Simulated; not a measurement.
# The vacancy V_O in In2O3 (R-3c) at charge +2

One charge state (+2) of a vacancy in In2O3 (R-3c), run in a cell of 80 host atoms with 1 O taken out.

Method: plane-wave PAW DFT, r2SCAN; relaxation and single points of a defect supercell at fixed charge in a uniform background.

### 1. Starting point

The cell holds 79 atoms: 32 In and 47 O. Its edges and angles: a = 11.607 Å, b = 11.607 Å, c = 11.607 Å, α = 56.7°, β = 56.7°, γ = 56.7°. It derives from In2O3 (space group R-3c). Nearest the centre at fractional (0.523, 0.375, 0.727): In73 at 2.13 Å, In53 at 2.13 Å, In12 at 2.26 Å, In11 at 2.26 Å, O6 at 2.83 Å, O37 at 2.83 Å, O38 at 2.95 Å, O18 at 2.95 Å. The cell carries charge +2.

Structure file:

```xyz
79
Lattice="5.5087 3.1804 9.7090 -5.5087 3.1804 9.7090 0.0000 -6.3609 9.7090" Properties=species:S:1:pos:R:3 pbc="T T T"
In    0.0000    0.0000    9.3634
In    0.0000    0.0000   12.4819
In    0.0000    0.0000    5.2001
In    0.0000    0.0000    2.0816
O    -1.9374   -0.1753    6.0681
O     0.8169    1.7655    6.0681
O     1.1205   -1.5902    6.0681
O     1.9374    0.1753    8.4954
O    -1.1205    1.5902    8.4954
O    -0.8169   -1.7655    8.4954
In    0.0000   -3.1804   14.2179
In    0.0000   -3.1804   17.3364
In    0.0000   -3.1804   10.0546
In    0.0000   -3.1804    6.9361
O    -1.9374   -3.3557   10.9226
O     0.8169   -1.4149   10.9226
O     1.1205   -4.7707   10.9226
O     1.9374   -3.0052   13.3499
O    -1.1205   -1.5902   13.3499
O    -0.8169   -4.9460   13.3499
In   -2.7543    1.5902   14.2179
In   -2.7543    1.5902   17.3364
In   -2.7543    1.5902   10.0546
In   -2.7543    1.5902    6.9361
O    -4.6918    1.4149   10.9226
O    -1.9374    3.3557   10.9226
O    -1.6338    0.0000   10.9226
O    -0.8169    1.7655   13.3499
O    -3.8749    3.1804   13.3499
O    -3.5713   -0.1753   13.3499
In   -2.7543   -1.5902   19.0724
In   -2.7543   -1.5902   22.1909
In   -2.7543   -1.5902   14.9091
In   -2.7543   -1.5902   11.7906
O    -4.6918   -1.7655   15.7771
O    -1.9374    0.1753   15.7771
O    -1.6338   -3.1804   15.7771
O    -0.8169   -1.4149   18.2044
O    -3.8749    0.0000   18.2044
O    -3.5713   -3.3557   18.2044
In    2.7543    1.5902   14.2179
In    2.7543    1.5902   17.3364
In    2.7543    1.5902   10.0546
In    2.7543    1.5902    6.9361
O     0.8169    1.4149   10.9226
O     3.5713    3.3557   10.9226
O     3.8749    0.0000   10.9226
O     4.6918    1.7655   13.3499
O     1.6338    3.1804   13.3499
O     1.9374   -0.1753   13.3499
In    2.7543   -1.5902   19.0724
In    2.7543   -1.5902   22.1909
In    2.7543   -1.5902   14.9091
In    2.7543   -1.5902   11.7906
O     3.5713    0.1753   15.7771
O     3.8749   -3.1804   15.7771
O     4.6918   -1.4149   18.2044
O     1.6338    0.0000   18.2044
O     1.9374   -3.3557   18.2044
In    0.0000    3.1804   19.0724
In    0.0000    3.1804   22.1909
In    0.0000    3.1804   14.9091
In    0.0000    3.1804   11.7906
O    -1.9374    3.0052   15.7771
O     0.8169    4.9460   15.7771
O     1.1205    1.5902   15.7771
O     1.9374    3.3557   18.2044
O    -1.1205    4.7707   18.2044
O    -0.8169    1.4149   18.2044
In    0.0000    0.0000   23.9269
In    0.0000    0.0000   27.0454
In    0.0000    0.0000   19.7636
In    0.0000    0.0000   16.6451
O    -1.9374   -0.1753   20.6316
O     0.8169    1.7655   20.6316
O     1.1205   -1.5902   20.6316
O     1.9374    0.1753   23.0589
O    -1.1205    1.5902   23.0589
O    -0.8169   -1.7655   23.0589
```

Known beforehand: the electronic dielectric constant, (5.22, 5.22, 4.98), and the static one, (12.14, 12.14, 15.15), computed on the host (DFPT, PBEsol, on the r2SCAN cell), and a cell off the functional's own equilibrium shifts the ionic part.

The cell's shortest repeat is 11.0 Å.

### 2. Geometry, r2SCAN

Random displacements of about 0.05 Å break the site symmetry at the start, so that the relaxation can reach a distorted minimum if there is one. Forces are taken at one point at (¼, ¼, ¼). The cell holds 2 electrons fewer than the neutral one, with a uniform background that keeps it neutral on the whole.

qp2.relax/input.yaml

```yaml
crystal:
  lattice:
    - [2.75434774, 1.59022343, 4.85449674]
    - [-2.75434774, 1.59022343, 4.85449674]
    - [0.0, -3.1804468, 4.85449676]
  atoms:
    - { symbol: In, position: [0.64293421, 0.64293421, 0.64293421] }
    - { symbol: In, position: [0.85706579, 0.85706579, 0.85706579] }
    - { symbol: In, position: [0.35706579, 0.35706579, 0.35706579] }
    - { symbol: In, position: [0.14293421, 0.14293421, 0.14293421] }
    - { symbol: O, position: [0.04658888, 0.75, 0.45341112] }
    - { symbol: O, position: [0.75, 0.45341112, 0.04658888] }
    - { symbol: O, position: [0.45341112, 0.04658888, 0.75] }
    - { symbol: O, position: [0.95341112, 0.25, 0.54658888] }
    - { symbol: O, position: [0.54658888, 0.95341112, 0.25] }
    - { symbol: O, position: [0.25, 0.54658888, 0.95341112] }
  supercell: [2, 2, 2]
  defects: [{ vacancy: 54 }]
total_charge: 2
basis:
  ecutwfc: 500
  xc_grid: 2
hamiltonian:
  xc: r2scan
  pseudopotentials: { kind: paw, paw: { folder: soft_1 } }
kpoints:
  mp_grid: { grid: [1, 1, 1], shift: [0.25, 0.25, 0.25] }
scf:
  occupations: { method: fixed }
  max_iter: 80
output:
  forces: true
  charged_corrections:
    epsilon: [5.22, 5.22, 4.98]
    static_epsilon: [12.14, 12.14, 15.15]
relax:
  f_tol: 0.02
  max_steps: 80
  random_displacement: { amplitude: 0.05, seed: 4426 }
checkpoint:
  write: "../qp2.relax.run"
  compress: false
  write_wavefunctions: true
  write_every: 100000
```

The run is started by

```sh
dft run input.yaml --threads 8 --pin off --max-ram 15073MiB --backend cpu --events-out ev --progress --plain --runs-dir out
```

Numbers of over 12 decimals in the logs are rounded to 6 here.

Log:

```text
[... repeated set-up lines and file paths are left out, and long positions are rounded to six places ...]
Engine: dft, aarch64-unknown-linux-gnu
Pseudopotentials: kind: paw
Pseudopotential: In, paw, valence charge 13, recommended cutoff 500 eV (meta_gga), soft_1/In.paw
Pseudopotential: O, paw, valence charge 6, recommended cutoff 500 eV (meta_gga), soft_1/O.paw
Functional definition: r2SCAN
  parameter k0 = 0.174
  parameter k1 = 0.065
  parameter a1 = 4.9479
  exchange = r2scan_x(k0 = k0, k1 = k1, a1 = a1)
  correlation = r2scan_c
Crystal: 79 atoms, lattice volume = 1020.616 Å³
Basis set: ecut = 500 eV, 25859 PW (Γ), exchange–correlation on 180×180×180 points (8 copies of the dense FFT grid, shifted against one another)
Bands: 427, of which v1, the nominal top of the filled ones, is band 348 counted from 1 (347 counted from 0)
Symmetry: 1 space group operations
k-points: 1
Non-local potential: In, projectors of the file, l = 0: 2, l = 1: 2, l = 2: 2, l = 3: 1
Non-local potential: O, projectors of the file, l = 0: 2, l = 1: 2, l = 2: 1
PAW form: soft (Blöchl's): semilocal exchange-correlation on the pseudo side does not see the compensation charge
PAW frozen core: In, regenerated for the run's functional (the file was generated under x = pbe(κ = 0.804, μ = 0.219515), c = pbe(β = 0.066725))
PAW frozen core: O, regenerated for the run's functional (the file was generated under x = pbe(κ = 0.804, μ = 0.219515), c = pbe(β = 0.066725))
PAW one-centre angular grid: In, 590 points (default); XC on 160 Gauss nodes
PAW one-centre angular grid: O, 302 points (default); XC on 160 Gauss nodes
Initial density: superposition of atomic densities (chi_scale 0.1, normalization cell, long waves kept (reshape's long-wave potential 0.27 eV rms))
Initial wavefunctions: pseudopotential atomic-orbital guess
Functional: x = r2scan, c = r2scan; τ floored in thin density (d = 2e-4 eV/Å³)
SCF iter   1: F=—  HF=-206350.027022 eV  |F-HF|=—  |Δ(HF+E_count)|=         —  Δρ=7.74e-2  dr2=4.62e1  dr2_τ=3.68e0  ethr=3.10e-3  ⟨swp⟩=5.0  Hψ=1229  notcnv=0  defer=77
preconditioner: auto → Resta (q_TF=auto, 2.560 Å⁻¹)  ε∞=4.0  [insulator: Δε(μ)=1.390 eV  Ē_g=17.725 eV  n_scr=294 (ndim 8)  ℏωp=30.7 eV  f_vac=0.000  ε∞_Penn≈4.0]
SCF iter   2: F=—  HF=-206342.322251 eV  |F-HF|=—  |Δ(HF+E_count)|=    7.70e0  Δρ=3.93e-2  dr2=1.07e1  dr2_τ=5.33e-1  ethr=3.10e-3  ⟨swp⟩=3.0  Hψ=769  notcnv=0  defer=76
SCF iter   3: F=—  HF=-206341.454442 eV  |F-HF|=—  |Δ(HF+E_count)|=   8.68e-1  Δρ=8.87e-3  dr2=1.03e0  dr2_τ=9.29e-2  ethr=1.54e-3  ⟨swp⟩=3.0  Hψ=656  notcnv=0  defer=77
SCF iter   4: F=—  HF=-206341.357193 eV  |F-HF|=—  |Δ(HF+E_count)|=   9.72e-2  Δρ=3.86e-3  dr2=1.05e-1  dr2_τ=1.39e-2  ethr=1.48e-4  ⟨swp⟩=2.0  Hψ=701  notcnv=0  defer=77
SCF iter   5: F=—  HF=-206341.369691 eV  |F-HF|=—  |Δ(HF+E_count)|=   1.25e-2  Δρ=1.23e-3  dr2=1.43e-2  dr2_τ=9.50e-4  ethr=1.52e-5  ⟨swp⟩=3.0  Hψ=814  notcnv=0  defer=77
SCF iter   6: F=—  HF=-206341.373352 eV  |F-HF|=—  |Δ(HF+E_count)|=   3.66e-3  Δρ=1.19e-3  dr2=1.30e-2  dr2_τ=1.29e-3  ethr=2.05e-6  ⟨swp⟩=2.0  Hψ=703  notcnv=0  defer=77
SCF iter   7: F=—  HF=-206341.371068 eV  |F-HF|=—  |Δ(HF+E_count)|=   2.28e-3  Δρ=1.63e-4  dr2=2.38e-4  dr2_τ=2.39e-5  ethr=1.87e-6  ⟨swp⟩=2.0  Hψ=702  notcnv=0  defer=77
SCF iter   8: F=—  HF=-206341.372697 eV  |F-HF|=—  |Δ(HF+E_count)|=   1.63e-3  Δρ=1.41e-4  dr2=1.84e-4  dr2_τ=1.92e-5  ethr=3.42e-8  ⟨swp⟩=2.0  Hψ=701  notcnv=0  defer=74
SCF iter   9: F=-206341.372675 eV  HF=-206341.372675 eV  |F-HF|=9.55e-8  |Δ(HF+E_count)|=   2.19e-5  Δρ=2.42e-5  dr2=5.82e-6  dr2_τ=3.61e-7  ethr=1.44e-9  ⟨swp⟩=2.0  Hψ=1471  notcnv=0
SCF 1 converged in 9 iterations: F = -206341.372675 eV  dr2 = 5.82e-6
  greatest PAW one-centre occupation: 0.990 electrons in one spin orbital (limit 2), on the In atom at site 62 (counted from 0), in its partial waves of l = 2
relax step   1: F+E_penalty+E_count = -206341.37267492 eV  Δ(F+E_penalty+E_count) = +0.000e0 eV  max|allowed force component| = 2.119e0 eV/Å  Δτ_max = 0.0000 Å  (9 SCF iters, dr2 threshold 1.00e-5 eV, accepted)
[... the SCF cycles and remarks between the steps are left out from here to the last step ...]
relax step   2: F+E_penalty+E_count = -206343.48658790 eV  Δ(F+E_penalty+E_count) = -2.114e0 eV  max|allowed force component| = 4.768e-1 eV/Å  Δτ_max = 0.1947 Å  (7 SCF iters, dr2 threshold 1.00e-4 eV, accepted)
relax step   3: F+E_penalty+E_count = -206343.82267951 eV  Δ(F+E_penalty+E_count) = -3.361e-1 eV  max|allowed force component| = 5.504e-2 eV/Å  Δτ_max = 0.1054 Å  (8 SCF iters, dr2 threshold 1.42e-5 eV, accepted)
SCF iter   1: F=—  HF=-206343.818683 eV  |F-HF|=—  |Δ(HF+E_count)|=         —  Δρ=9.76e-4  dr2=6.27e-3  dr2_τ=3.84e-2  ethr=9.00e-6  ⟨swp⟩=5.0  Hψ=960  notcnv=0  defer=77
SCF iter   2: F=—  HF=-206343.824252 eV  |F-HF|=—  |Δ(HF+E_count)|=   5.57e-3  Δρ=3.97e-4  dr2=8.71e-4  dr2_τ=9.07e-5  ethr=9.00e-7  ⟨swp⟩=2.0  Hψ=814  notcnv=0  defer=77
SCF iter   3: F=—  HF=-206343.824429 eV  |F-HF|=—  |Δ(HF+E_count)|=   1.78e-4  Δρ=1.37e-4  dr2=1.62e-4  dr2_τ=2.00e-5  ethr=1.25e-7  ⟨swp⟩=2.0  Hψ=653  notcnv=0  defer=77
SCF iter   4: F=—  HF=-206343.824467 eV  |F-HF|=—  |Δ(HF+E_count)|=   3.77e-5  Δρ=7.20e-5  dr2=4.68e-5  dr2_τ=4.97e-6  ethr=2.32e-8  ⟨swp⟩=2.0  Hψ=697  notcnv=0  defer=74
SCF iter   5: F=—  HF=-206343.825995 eV  |F-HF|=—  |Δ(HF+E_count)|=   1.53e-3  Δρ=1.63e-5  dr2=3.85e-6  dr2_τ=1.74e-7  ethr=6.73e-9  ⟨swp⟩=2.0  Hψ=697  notcnv=0  defer=74
SCF iter   6: F=—  HF=-206343.825995 eV  |F-HF|=—  |Δ(HF+E_count)|=   4.92e-8  Δρ=9.02e-6  dr2=7.26e-7  dr2_τ=7.48e-8  ethr=5.53e-10  ⟨swp⟩=2.0  Hψ=700  notcnv=0  defer=74
SCF iter   7: F=—  HF=-206343.825995 eV  |F-HF|=—  |Δ(HF+E_count)|=   3.04e-8  Δρ=4.31e-6  dr2=1.52e-7  dr2_τ=1.75e-8  ethr=1.04e-10  ⟨swp⟩=2.0  Hψ=701  notcnv=0  defer=74
SCF iter   8: F=-206343.825995 eV  HF=-206343.825995 eV  |F-HF|=5.94e-9  |Δ(HF+E_count)|=   1.34e-9  Δρ=1.32e-6  dr2=1.52e-8  dr2_τ=9.57e-10  ethr=1.44e-11  ⟨swp⟩=3.0  Hψ=1127  notcnv=0
SCF 4 converged in 8 iterations: F = -206343.825995 eV  dr2 = 1.52e-8
relax step   4: F+E_penalty+E_count = -206343.82599545 eV  Δ(F+E_penalty+E_count) = -3.316e-3 eV  max|allowed force component| = 1.502e-2 eV/Å  Δτ_max = 0.0105 Å  (8 SCF iters, accepted)
NSCF: frozen V_eff on 1 k-points
the band table was solved once a step of the walk had ended and its energy, with any forces and stress, was formed, with the checks that follow a solve (1677 applications of the Hamiltonian). They found nothing against the state; [...]
iter 1 solved again at ethr=2.12e-12 eV; its pass at ethr=3.10e-3 eV (dr2=1.47e-8 eV) is discarded
SCF iter   1: F=—  HF=-206343.825995 eV  |F-HF|=—  |Δ(HF+E_count)|=         —  Δρ=1.32e-6  dr2=1.52e-8  dr2_τ=9.58e-10  ethr=2.12e-12  ⟨swp⟩=2.0  Hψ=1523  notcnv=0
SCF iter   2: F=-206343.825995 eV  HF=-206343.825995 eV  |F-HF|=5.82e-10  |Δ(HF+E_count)|=  6.40e-10  Δρ=5.08e-7  dr2=2.86e-9  dr2_τ=3.11e-10  ethr=2.12e-12  ⟨swp⟩=3.0  Hψ=916  notcnv=0
SCF 5 converged in 2 iterations: F = -206343.825995 eV  dr2 = 2.86e-9
NSCF: frozen V_eff on 1 k-points
the band table was solved once a step of the walk had ended and its energy, with any forces and stress, was formed, with the checks that follow a solve (1195 applications of the Hamiltonian). They found nothing against the state; [...]
SCF converged after 2 iterations
Free energy (F): -206343.825995 eV
Harris-Foulkes:  -206343.825995 eV  (|F-HF|=5.82e-10)
Internal energy: -206343.825995 eV  (E = F + TS)
E sigma→0 (E₀):  -206343.825995 eV
Fermi energy:    8.414087 eV
--- Per-component energies (eV) ---
  E_band       = -286.438537
  E_kinetic    = 15007.441335
  E_local      = -45713.433361  (includes V_loc(G=0)·N_el)
  E_nonlocal   = 13002.094056
  E_hartree    = 18082.891783
  E_xc         = -7471.710765
  E_vxc        = -7717.126674  (∫ρ·V_xc dr)
  E_paw        = -143448.606529  (= ΣΔE_a)
  E_vpaw       = -11529.188290  (= ΣTr[D̂ρ^β])
  E_aug_tail   = 0.009158  (compensation charges beyond the density's cutoff)
  E_vtau       = 497.981765  (kinetic-family band-sum trace: ∫τ·v_τ [+ j·A + Jᵃ·Aᵃ] dr)
  E_ewald      = -55831.908026
  E_core_change = 29.396354  (= ΣΔE_core)
  E_smearing   = -0.000000  (= −TS)
  E_closure    = -0.000000  (closes the sum)
  E_deformation_potential = 35.170376  (in the stress; not in F)
  Σ components = -206343.825995   (vs F -206343.825995, Δ=0.00e0)
--- Forces (eV/Å), atoms counted from 1 ---
  atom   1  In     0.00056289     0.00470432    -0.00158260
  atom   2  In    -0.00385815    -0.00250641     0.00056914
  [... 3 atoms left out ...]
  atom   6  O     -0.00041893    -0.00206425    -0.00130407
  [... 4 atoms left out ...]
  atom  11  In    -0.00068842     0.01448651     0.01502761
  atom  12  In     0.00953344     0.00678003    -0.01044120
  [... 5 atoms left out ...]
  atom  18  O      0.00412332     0.00476125    -0.00044164
  [... 18 atoms left out ...]
  atom  37  O     -0.00006289    -0.00129531    -0.00273846
  atom  38  O     -0.00162819     0.00119606     0.00124424
  [... 14 atoms left out ...]
  atom  53  In     0.00945592    -0.00044518    -0.01234280
  [... 4 atoms left out ...]
  atom  58  O     -0.00281710     0.00062913    -0.00363236
  atom  59  O      0.00143409    -0.00049910     0.00249482
  [... 13 atoms left out ...]
  atom  73  In     0.00162338    -0.00366015    -0.00317543
  [... 6 atoms left out ...]
  max |Σ_I F_I| component: 6.71e-4 eV/Å
--- Charged-cell corrections in eV (Makov–Payne, q = +2.000 e, ε = [12.140, 12.140, 15.150]) ---
  F (periodic)     = -206343.825995  (uncorrected; the corrections below are reported, never added to it)
  E_corr1          = +0.631998  (monopole, q²α_M/2ε̄L, of the cell on which ε is isotropic)
  F Makov-Payne    = -206343.193997  (F + E_corr1; no measured alignment; for a localised charge, not one spread in a band: unchecked)
  no potential alignment in this run, which stands beside a crystal: run the host's input off dft write-host-input, and read the two finished runs by dft place-levels (neither reads a slab, a wire or a sheet, whose cell leaves a vacuum)
--- Band table (eV) ---
  k-point 0: bands = ["-10.0403", "-9.7945", "-9.7401", "-9.7064", [... 419 left out ...] "19.3896", "19.4516", "19.6211", "19.8011"]
--- Relaxed structure (4 steps of the walk, 4 accepted, 0 SCFs on fresh bases) ---
  F+E_penalty+E_count = -206343.82599545 eV   max|allowed force component| = 1.502e-2 eV/Å
  atoms:
    - { symbol: In, position: [0.319947, 0.321120, 0.327145] }
    - { symbol: In, position: [0.430938, 0.427809, 0.428353] }
    [... 3 atoms left out ...]
    - { symbol: O, position: [0.379384, 0.231824, 0.011447] }
    [... 4 atoms left out ...]
    - { symbol: In, position: [0.307049, 0.315576, 0.829727] }
    - { symbol: In, position: [0.420872, 0.433025, 0.943505] }
    [... 5 atoms left out ...]
    - { symbol: O, position: [0.479896, 0.129365, 0.772774] }
    [... 18 atoms left out ...]
    - { symbol: O, position: [0.239132, 0.516789, 0.871227] }
    - { symbol: O, position: [0.477916, 0.619238, 0.770670] }
    [... 14 atoms left out ...]
    - { symbol: In, position: [0.693851, 0.154401, 0.672933] }
    [... 4 atoms left out ...]
    - { symbol: O, position: [0.768409, 0.476424, 0.624500] }
    - { symbol: O, position: [0.623437, 0.275823, 0.966564] }
    [... 13 atoms left out ...]
    - { symbol: In, position: [0.577730, 0.594402, 0.556650] }
    [... 6 atoms left out ...]
```

Wall time 1.7 min (8 threads of Arm Neoverse V2, shared host); peak memory 3.7 GiB; 13 min of CPU time.

Step by step:

```
step  energy less that of the first step (eV)  largest force component (eV/Å)
   1                                   0.0000                          2.1187
   2                                  -2.1139                          0.4768
   3                                  -2.4500                          0.0550
   4                                  -2.4533                          0.0150
```

The atoms that moved most (Å, from the sites as typed, ahead of the random displacement, the mean shift of all atoms taken out):

```
atom      dx      dy      dz  length
In73  -0.099   0.188   0.141   0.255
In53   0.211   0.009  -0.139   0.252
In11  -0.054  -0.116  -0.116   0.172
In12  -0.074  -0.104   0.116   0.172
 O69  -0.085   0.033   0.093   0.130
 O78   0.070  -0.056  -0.093   0.129
 O59  -0.029   0.069  -0.088   0.115
 O19   0.074   0.009   0.087   0.115
```

The largest force component ends at 0.0150 eV/Å, within the tolerance of 0.02 eV/Å. The energy fell by 2.45 eV, counted from the randomly displaced start.

Neighbours of the ideal centre at the end:

```
atom  distance (Å)
In73         2.378
In53         2.386
In12         2.428
In11         2.430
 O37         2.718
  O6         2.724
 O38         2.868
 O18         2.877
```

[end of part 1 of 2]

[Logs are printed without paths, hosts, clocks, repeated set-up lines and the standing remarks that a program may print on its own settings, such as how far it seeks lower states.]

[Hosts, paths, dates, database ids (printed as entryN), source tags and the programs' standing remarks are cut or masked in the printed files.]

[A defect's name tells the site on which it was built; relaxed atoms can leave that site.]

[For some hosts the program warned that the k-mesh of the response run may be too coarse for force constants and the static dielectric constant; such warnings are not shown here.]
